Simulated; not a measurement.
# Angle-resolved view of the (001) face of ScSi2 (slab Sc3Si4), part 2 of 3

Aim: the bands that angle-resolved photoemission would see on the (001) face of ScSi2 (slab Sc3Si4), and the vacuum level.

DFT, PBE, plane-wave PAW, default files, scalar-relativistic.

So far. Step 2 (The crystal that the slab is cut from): The run ends at a pressure of 25.16 GPa.

**4. Bands by layer (continued)**

A(k,E), top over k along the path and E. Zero: Fermi level.

Ten even steps from '_' (0.02 eV⁻¹) to '@' (2.03 eV⁻¹), each cell a mean:
```
++====--::::==####++++++++++++**##@@@@##++==========++++++++
----====++====++##@@**======**%%@@%%**--------========------
@@%%******++==----==##%%##%%%%****++==----==******####%%%%@@
**####****######++++++**%%##****--::..::--==::::::--====****
....::======**%%@@@@%%########**++====++==::::::::::..::::..
______..--======****####**######++++==::..........__....____
______..::------......::::::::::==++==....________....______
____..::....::::::..............::::--==--....__..::..______
__..::......____..::::::::::::::....::--====----==--::::..__
--::......__________....::::..________..::------::......::--
::--::..____________..==**++::..__________..::......::::--::
--::::..__________::++##**##++--..________..::--------::::--
........::..____::==++--..::++====::....::::..::::::::......
____....__..::::==----______::--::==++==::::::::....________
______......::++--==..______..--------==++++==--::__________
________..::==::==--::::..::::--==......::::::--==..________
________..==--::--..__..........--::....________..--..______
______::==::..==..______________..==..____________..--______
__..::--..__::::....__________....::::______________::--..__
------..__..--______..........______--________________::----
::::..____--..______________________..::________________::::
________::::__________________________::..__________________
```
Columns: k along the path (Å⁻¹) from 0 to 2.71; rows upwards: E (eV) from -7.7 to 1.40.

A(k,E), middle over k along the path and E. Zero: Fermi level.

Ten even steps from '0' (0.01 eV⁻¹) to '9' (1.06 eV⁻¹), each cell a mean:
```
642112564322222346787543334456
123211235644444567854444432111
222332112369997565321111111122
223333322454336741111100011122
001222358953335542111111110110
000124467556665443210011001100
000124662112221235410000011000
001224433211111233442000021000
122243101233333322454211222211
532420000011111000125532211235
465200000001210000001443234554
853210000023332100000157877678
243221000221112221012234444432
013311111110001112332243321100
000231132200000212223521100000
000023212211111221023211100000
000013312000000011231000010000
000011252000000014300000001000
000100123321111332100000000100
001000100133333200100000000000
100001000000100000010000000001
000001000000000000010000000000
```
Columns: k along the path (Å⁻¹) from 0 to 2.71; rows upwards: E (eV) from -7.7 to 1.40.

Peaks of A(k,E) at the labelled points: for each region the eleven nearest the zero at most, each over 6 % of that point's highest, and the highest may be left out; weight and spread sum the levels within three half widths or 0.3 eV, so near peaks share levels. Peaks of the spectral function, the first 40 of 57 rows:

| point | weight on | E (eV) | A (1/eV) | weight near the peak | rms spread of levels (eV) |
| --- | --- | --- | --- | --- | --- |
| K | total | -7.16 | 1.856 | 2 | 0.24 |
| K | total | -6.7 | 1.86 | 2 | 0.24 |
| K | total | -3.38 | 3.445 | 2 | 0 |
| K | total | -2.64 | 3.456 | 2 | 0 |
| K | total | 0.3 | 4.947 | 4 | 0.118 |
| K | top | -7.16 | 0.708 | 0.788 | 0.24 |
| K | top | -6.7 | 0.752 | 0.788 | 0.24 |
| K | top | -3.38 | 0.88 | 0.501 | 0 |
| K | top | -2.64 | 1.038 | 0.604 | 0 |
| K | top | 0.32 | 2.291 | 1.87 | 0.118 |
| K | middle | -7.16 | 0.137 | 0.12 | 0.232 |
| K | middle | -3.38 | 1.176 | 0.705 | 0 |
| K | middle | -2.64 | 0.793 | 0.446 | 0 |
| K | middle | 0.16 | 0.341 | 0.212 | 0.103 |
| Γ | total | -6.72 | 1.656 | 1 | 0 |
| Γ | total | -5.2 | 1.715 | 1 | 0 |
| Γ | total | -3.32 | 4.022 | 4 | 0.193 |
| Γ | total | -2.96 | 4.086 | 4 | 0.193 |
| Γ | total | -2.18 | 2.094 | 1 | 0 |
| Γ | total | -0.94 | 4.186 | 3 | 0.149 |
| Γ | total | -0.2 | 5.201 | 4 | 0.212 |
| Γ | total | 0.5 | 5.507 | 4 | 0.246 |
| Γ | top | -6.72 | 0.445 | 0.264 | 0 |
| Γ | top | -5.2 | 0.613 | 0.357 | 0 |
| Γ | top | -3.3 | 1.508 | 1.58 | 0.193 |
| Γ | top | -2.96 | 1.684 | 1.58 | 0.193 |
| Γ | top | -2.18 | 0.747 | 0.346 | 0 |
| Γ | top | -0.92 | 1.427 | 1.062 | 0.156 |
| Γ | top | -0.64 | 1.418 | 2.407 | 0.345 |
| Γ | top | -0.2 | 2.258 | 1.78 | 0.21 |
| Γ | top | 0.5 | 1.925 | 1.455 | 0.26 |
| Γ | middle | -6.72 | 0.541 | 0.335 | 0 |
| Γ | middle | -5.2 | 0.202 | 0.114 | 0 |
| Γ | middle | -3.32 | 0.477 | 0.331 | 0.151 |
| Γ | middle | -2.18 | 0.502 | 0.282 | 0 |
| Γ | middle | -0.96 | 0.851 | 0.546 | 0.102 |
| Γ | middle | 0.5 | 1.41 | 0.937 | 0.167 |
| M | total | -4.76 | 2.672 | 2 | 0.107 |
| M | total | -3.96 | 2.175 | 2 | 0.279 |
| M | total | -3.36 | 3.392 | 2 | 0.046 |

The DOS has structure finer than the step of the table below, so its rows give means over 2 eV, whole bins alone (the curve runs from -30.0 to 1.12 eV). Peaks (eV: height): total -28.6: 35.8, 0.2: 7.85; Si 3p -5.9: 1.89, -4.8: 3.06, -4.3: 3.09, -3.8: 2.72; Sc 3d -1.8: 2.22, 0.2: 5.36; Si 3s -12.9: 0.892, -12.5: 0.916, -11.7: 0.874, -11.0: 1.36; Sc 4s -2.0: 0.325, -0.6: 1.65.

* holds the states left over by the projection beside any projected weight of its own. The DOS by E, zero at the Fermi level; means over each step; values in states/eV/cell:

| E (eV) | total | Si 3p | Sc 3d | Si 3s | Sc 4s | Sc 4p* | Sc 3p |
| --- | --- | --- | --- | --- | --- | --- | --- |
| -28 | 8.99 | 0.0888 | 0.00485 | 0.0134 | 0.00701 | 0 | 8.87 |
| -26 | 0 | 0 | 0 | 0 | 0 | 0 | 0 |
| -24 | 0 | 0 | 0 | 0 | 0 | 0 | 0 |
| -22 | 0 | 0 | 0 | 0 | 0 | 0 | 0 |
| -20 | 0 | 0 | 0 | 0 | 0 | 0 | 0 |
| -18 | 0 | 0 | 0 | 0 | 0 | 0 | 0 |
| -16 | 0 | 0 | 0 | 0 | 0 | 0 | 0 |
| -14 | 0.215 | 0.0159 | 0.00284 | 0.149 | 0.0439 | 0.00262 | 0 |
| -12 | 1.31 | 0.329 | 0.0704 | 0.793 | 0.0897 | 0.0236 | 0 |
| -10 | 0.914 | 0.380 | 0.0786 | 0.427 | 0.0135 | 0.0143 | 0 |
| -8 | 0.918 | 0.514 | 0.0811 | 0.301 | 0.0105 | 0.0116 | 0 |
| -6 | 1.98 | 1.51 | 0.175 | 0.156 | 0.109 | 0.0268 | 0 |
| -4 | 2.82 | 2.19 | 0.431 | 0.0413 | 0.106 | 0.0549 | 0 |
| -2 | 2.24 | 0.741 | 1.15 | 0.0960 | 0.143 | 0.111 | 0 |
| 0 | 4.96 | 0.694 | 3.08 | 0.221 | 0.594 | 0.372 | 0 |

Simulated valence spectra by photon energy, shown to 13 eV, since a deeper line would dwarf them at some energies; the 100 % can be that line's tail at the edge; this run's widths, added to any smearing of the DOS itself: Gaussian 0.6 eV, Lorentzian 0.05 eV plus 0.05 an eV of depth. The intensity by binding energy, zero at the Fermi level; values in % of the maximum within 13 eV:

| binding energy (eV) | 21.2 eV | 60 eV | 100 eV | 1486.7 eV | 9251.7 eV |
| --- | --- | --- | --- | --- | --- |
| -1 | 1.17 | 1.23 | 1.38 | 2.72 | 1.73 |
| 0 | 60.8 | 61.0 | 60.2 | 48.5 | 43.1 |
| 1 | 76.6 | 73.9 | 74.9 | 63.6 | 51.4 |
| 2 | 70.9 | 67.8 | 69.9 | 55.6 | 34.4 |
| 3 | 28.1 | 28.0 | 31.5 | 32.9 | 12.3 |
| 4 | 23.0 | 26.8 | 33.2 | 51.7 | 21.4 |
| 5 | 19.5 | 24.4 | 31.3 | 60.9 | 33.1 |
| 6 | 11.5 | 15.1 | 20.0 | 48.6 | 32.5 |
| 7 | 6.58 | 8.79 | 11.7 | 36.6 | 29.4 |
| 8 | 5.47 | 7.46 | 9.98 | 39.9 | 36.6 |
| 9 | 6.31 | 8.96 | 12.2 | 54.3 | 52.4 |
| 10 | 3.56 | 5.36 | 7.35 | 38.3 | 38.5 |
| 11 | 4.70 | 9.36 | 12.8 | 75.9 | 81.6 |
| 12 | - | 7.28 | 10.5 | 72.9 | 80.9 |

Maxima picked by a test of local sharpness, so broad peaks and shoulders can be missing; peaks within 0.45 eV of a curve's cut are left out. Valence peaks, by row:

| photon energy (eV) | binding energy (eV) | height (% of the maximum within 13 eV) | main shell | its share (%) |
| --- | --- | --- | --- | --- |
| 21.2 | 3.2 | 28.47 | Sc 3d | 89.06 |
| 21.2 | 1.8 | 75.37 | Sc 3d | 96.82 |
| 21.2 | 0.45 | 100 | Sc 3d | 96.91 |
| 60 | 28.5 | 52.21 | Sc 3p | 98.95 |
| 60 | 11.1 | 9.411 | Sc 3d | 43.86 |
| 60 | 8.9 | 9.004 | Sc 3d | 45.16 |
| 60 | 3.3 | 29.15 | Sc 3d | 74.1 |
| 60 | 1.8 | 71.9 | Sc 3d | 92.62 |
| 60 | 0.4 | 100 | Sc 3d | 93.71 |
| 100 | 28.5 | 191.7 | Sc 3p | 99.6 |
| 100 | 11.1 | 12.95 | Si 3s | 41.27 |
| 100 | 8.95 | 12.23 | Si 3p | 37.97 |
| 100 | 3.45 | 34.1 | Sc 3d | 59.89 |
| 100 | 1.85 | 73.69 | Sc 3d | 87.96 |
| 100 | 0.45 | 100 | Sc 3d | 89.47 |
| 1487 | 28.5 | 1851 | Sc 3p | 99.87 |
| 1487 | 11.2 | 77.95 | Si 3s | 82.62 |
| 1487 | 9 | 54.43 | Si 3s | 71.08 |
| 1487 | 4.8 | 62.4 | Si 3p | 66.07 |
| 1487 | 1.85 | 57.38 | Sc 3d | 31.44 |
| 1487 | 0.5 | 100 | Sc 4s | 32.65 |
| 9252 | 28.5 | 828.7 | Sc 3p | 99.78 |
| 9252 | 11.25 | 84.35 | Si 3s | 92.45 |
| 9252 | 9 | 52.5 | Si 3s | 89.29 |
| 9252 | 5.85 | 32.77 | Si 3s | 54.99 |
| 9252 | 4.95 | 33.25 | Si 3s | 38.76 |
| 9252 | 1.85 | 36.06 | Si 3s | 43.87 |
| 9252 | 0.5 | 100 | Sc 4s | 60.48 |

The planar mean, electrostatic potential oscillates, so the rows of the table below give means over windows of 2.03 Å about each position, cut where the curve ends. Its maxima inside the range that stand out by 2 % of the span (Å: eV): 8.0: -4.72, 10.0: -3.56, 11.7: -3.56, 13.8: -4.72. Its minima: 7.1: -10.5, 9.0: -19.4, 10.9: -10.4, 12.8: -19.4, 14.6: -10.5.

From the Fermi level. The planar mean, electrostatic potential by z; means over each step:

z (Å), planar mean, electrostatic potential (eV) and a bar from the least value:
```
     1.01        3.8 ##############################
     3.04        3.8 ##############################
     5.08        2.8 ############################
     7.11       -6.3 ##########
     9.14      -11.5 
    11.17       -6.8 ##########
    13.20      -11.7 
    15.23       -4.2 ##############
    17.26        3.5 #############################
    19.29        3.8 ##############################
    21.32        3.8 ##############################
```

The intensity has structure finer than the step of the table below, so its rows give means over 1 eV, whole bins alone (the curve runs from -30.0 to 1.43 eV). Peaks (eV: height): Sc L-alpha -1.8: 78.6, -0.4: 99.9; Si K-beta -4.7: 100.0; Si K-beta, E along x -4.9: 91.4, -0.7: 28.7; Si K-beta, E along y -4.9: 91.4, -0.7: 28.7; Si K-beta, E along z -3.9: 154.

Shapes are the site's partial DOS without matrix elements, which overweights lines from ligand s bands. The intensity by emission energy less the core level's binding energy, zero at the Fermi level; means over each step; values in % of the unpolarised maximum:

| emission energy less the core level's binding energy (eV) | Sc L-alpha | Si K-beta | Si K-beta, E along x | Si K-beta, E along y | Si K-beta, E along z | Si L2,3 |
| --- | --- | --- | --- | --- | --- | --- |
| -29 | 0.156 | 2.16 | 1.95 | 1.95 | 2.60 | 1.17 |
| -28 | 0.164 | 2.30 | 2.04 | 2.04 | 2.83 | 1.20 |
| -27 | 0.0788 | 1.07 | 0.964 | 0.964 | 1.28 | 0.504 |
| -26 | 0.0524 | 0.559 | 0.528 | 0.528 | 0.622 | 0.321 |
| -25 | 0.0467 | 0.398 | 0.394 | 0.394 | 0.407 | 0.288 |
| -24 | 0.0470 | 0.344 | 0.354 | 0.354 | 0.324 | 0.300 |
| -23 | 0.0501 | 0.333 | 0.354 | 0.354 | 0.291 | 0.334 |
| -22 | 0.0551 | 0.346 | 0.378 | 0.378 | 0.283 | 0.389 |
| -21 | 0.0620 | 0.377 | 0.420 | 0.420 | 0.291 | 0.468 |
| -20 | 0.0712 | 0.426 | 0.484 | 0.484 | 0.309 | 0.582 |
| -19 | 0.0836 | 0.497 | 0.576 | 0.576 | 0.338 | 0.752 |
| -18 | 0.101 | 0.600 | 0.710 | 0.710 | 0.379 | 1.02 |
| -17 | 0.126 | 0.753 | 0.913 | 0.913 | 0.433 | 1.48 |
| -16 | 0.166 | 1.00 | 1.25 | 1.25 | 0.507 | 2.39 |
| -15 | 0.243 | 1.48 | 1.92 | 1.92 | 0.612 | 4.79 |
| -14 | 0.473 | 2.81 | 3.81 | 3.81 | 0.794 | 18.2 |
| -13 | 1.38 | 7.08 | 10.1 | 10.1 | 1.11 | 67.6 |
| -12 | 3.08 | 13.4 | 19.5 | 19.5 | 1.40 | 88.2 |
| -11 | 4.58 | 17.2 | 25.0 | 25.0 | 1.73 | 89.9 |
| -10 | 3.26 | 16.4 | 23.5 | 23.5 | 2.25 | 43.7 |
| -9 | 4.56 | 25.9 | 37.2 | 37.2 | 3.43 | 55.7 |
| -8 | 4.35 | 26.3 | 36.3 | 36.3 | 6.38 | 39.3 |
| -7 | 5.17 | 37.7 | 46.2 | 46.2 | 20.6 | 26.4 |
| -6 | 8.58 | 64.3 | 69.3 | 69.3 | 54.3 | 21.6 |
| -5 | 14.6 | 92.0 | 86.3 | 86.3 | 104 | 15.2 |
| -4 | 19.6 | 90.8 | 61.9 | 61.9 | 149 | 5.63 |
| -3 | 27.8 | 56.4 | 24.6 | 24.6 | 120 | 3.09 |
| -2 | 63.5 | 40.3 | 18.9 | 18.9 | 83.3 | 17.4 |
| -1 | 75.0 | 32.0 | 25.3 | 25.3 | 45.2 | 25.0 |
| 0 | 56.4 | 17.5 | 15.7 | 15.7 | 20.2 | 19.5 |

Sums over each group's atoms; left-over states aren't shared out by site. Site centres, by row:

| group | element | shell | occupied states | centre of occupied part (eV) | centre up to the window's top (eV) |
| --- | --- | --- | --- | --- | --- |
| layer 1 | Sc | 4s | 0.7786 | -2.87 | -2.236 |
| layer 1 | Sc | 3p | 5.934 | -28.6 | -28.6 |
| layer 1 | Sc | 3d | 1.949 | -2.225 | -0.7901 |
| layer 2 | Si | 3s | 2.118 | -9.453 | -9.036 |
| layer 2 | Si | 3p | 6.129 | -5.558 | -5.203 |
| layer 3 | Sc | 4s | 0.3621 | -7.835 | -7.315 |
| layer 3 | Sc | 3p | 5.902 | -28.21 | -28.21 |
| layer 3 | Sc | 3d | 2.207 | -3.061 | -2.013 |
| other layers | Si | 3s | 2.118 | -9.453 | -9.036 |
| other layers | Si | 3p | 6.129 | -5.558 | -5.203 |
| other layers | Sc | 4s | 0.7786 | -2.87 | -2.236 |
| other layers | Sc | 3p | 5.934 | -28.6 | -28.6 |
| other layers | Sc | 3d | 1.949 | -2.225 | -0.7901 |

Window up to 1.1 eV. Shell moments, by row:

| element | shell | occupied states an atom | centre of occupied part (eV) | rms width of occupied part (eV) | centre up to the window's top (eV) | rms width up to the window's top (eV) |
| --- | --- | --- | --- | --- | --- | --- |
| Sc | 4s | 0.6398 | -3.807 | 4.722 | -3.087 | 4.608 |
| Sc | 3p | 5.923 | -28.47 | 0.2209 | -28.47 | 0.2209 |
| Sc | 4p* | 0.245 | -3.231 | 3.478 | -1.544 | 3.203 |
| Sc | 3d | 2.035 | -2.527 | 2.857 | -1.127 | 2.637 |
| Si | 3s | 1.059 | -9.453 | 3.95 | -9.036 | 4.352 |
| Si | 3p | 3.065 | -5.558 | 3.947 | -5.203 | 4.086 |

Recipe: projected DOS times atomic cross section and asymmetry factor (unpolarised light, 45° from the beam), occupied states only, Fermi edge at 20 K, a Lorentzian width of 0.05 eV growing by 0.05 eV per eV of binding energy, and a resolution of 0.6 eV. Each atom is damped by exp[−depth/(λ cos θ)], θ = 30° from the normal, λ from the universal curve. Curves are cut 10 eV under the photon energy, above any shell that the free atom's threshold puts out of reach, or at the lower edge of the window: 11.2 eV at 21.2 eV, 30 eV at 60 eV, 30 eV at 100 eV, 30 eV at 1486.7 eV and 30 eV at 9251.7 eV. A star in tables and legends marks shells that hold the states left over by the projection (1.2 % of the filled ones), a stand-in for orbitals that the files don't project on. Matrix elements of the solid and inelastic losses aren't modelled, nor non-dipole terms, which matter above 3 keV.

Share of each shell in the spectrum's area (%), by photon energy:

| shell | 21.2 eV | 60 eV | 100 eV | 1486.7 eV | 9251.7 eV |
| --- | --- | --- | --- | --- | --- |
| Sc 4s | 0.5 | 0.7 | 0.6 | 1.3 | 4.8 |
| Sc 3p | 0.0 | 25.0 | 52.3 | 85.1 | 74.5 |
| Sc 3d | 90.5 | 57.9 | 31.9 | 1.5 | 0.2 |
| Si 3s | 1.2 | 4.1 | 3.9 | 7.7 | 18.3 |
| Si 3p | 7.6 | 12.3 | 11.3 | 4.3 | 2.1 |

Regions along c: top from 12.3 to 18.7 Å, middle from 9.9 to 11.8 Å.

States with weight above 0.08 nearest the zero at K of the zone, within the window kept, -7.9 to 1.4 eV (levels that the program groups as degenerate share a row):

| E (eV) | weight, total | weight, top | weight, middle |
| --- | --- | --- | --- |
| -7.17 | 1.00 | 0.38 | 0.08 |
| -6.69 | 1.00 | 0.41 | 0.04 |
| -3.38 | 2.00 | 0.50 | 0.70 |
| -2.64 | 2.00 | 0.60 | 0.45 |
| 0.14 | 2.00 | 0.91 | 0.16 |
| 0.38 | 2.00 | 0.96 | 0.05 |
| 1.30 | 1.00 | 0.34 | 0.24 |

States with weight above 0.08 nearest the zero at Γ of the zone, within the window kept, -7.9 to 1.4 eV (levels that the program groups as degenerate share a row):

| E (eV) | weight, total | weight, top | weight, middle |
| --- | --- | --- | --- |
| -5.20 | 1.00 | 0.36 | 0.11 |
| -3.33 | 2.00 | 0.73 | 0.27 |
| -2.95 | 2.00 | 0.85 | 0.06 |
| -2.18 | 1.00 | 0.35 | 0.28 |
| -0.96 | 2.00 | 0.63 | 0.48 |
| -0.64 | 1.00 | 0.43 | 0.07 |
| -0.23 | 2.00 | 0.91 | 0.05 |
| -0.07 | 1.00 | 0.44 | 0.09 |
| 0.49 | 1.00 | 0.46 | 0.04 |
| 0.50 | 2.00 | 0.55 | 0.81 |

States with weight above 0.08 nearest the zero at M of the zone, within the window kept, -7.9 to 1.4 eV (levels that the program groups as degenerate share a row):

| E (eV) | weight, total | weight, top | weight, middle |
| --- | --- | --- | --- |
| -4.68 | 1.00 | 0.41 | 0.06 |
| -3.97 | 1.00 | 0.26 | 0.32 |
| -3.41 | 1.00 | 0.29 | 0.24 |
| -3.32 | 1.00 | 0.24 | 0.40 |
| -2.44 | 1.00 | 0.34 | 0.18 |
| -2.26 | 1.00 | 0.44 | 0.04 |
| -0.66 | 1.00 | 0.34 | 0.11 |
| 0.43 | 1.00 | 0.50 | 0.01 |
| 0.45 | 1.00 | 0.50 | 0.01 |
| 0.98 | 1.00 | 0.27 | 0.37 |

The largest force component on a free atom is 0.004 eV/Å, so the atoms are at rest for these settings too. At the Fermi level the DOS is 5.06 states/eV a cell, and on the broadened curves Sc 3d holds 65 % of the total there.

Run time: 18 s on 2 threads of Arm Neoverse V1, shared host (SCF, states at listed k-points, fields at the nuclei and DOS, PBE, Sc3Si4, 7 atoms, k-mesh 12×12×1, cutoff 420 eV).

(Continued in part 3 of 3.)

[Logs are printed without paths, hosts, clocks, repeated set-up lines and the standing remarks that a program may print on its own settings, such as how far it seeks lower states.]

[Hosts, paths, dates, database ids (printed as entryN), source tags and the programs' standing remarks are cut or masked in the printed files.]

[Maps of the electrostatic potential energy from the program leave out the sawtooth potential of an applied field or a dipole correction, so their vacuum need not be flat; work functions include it.]
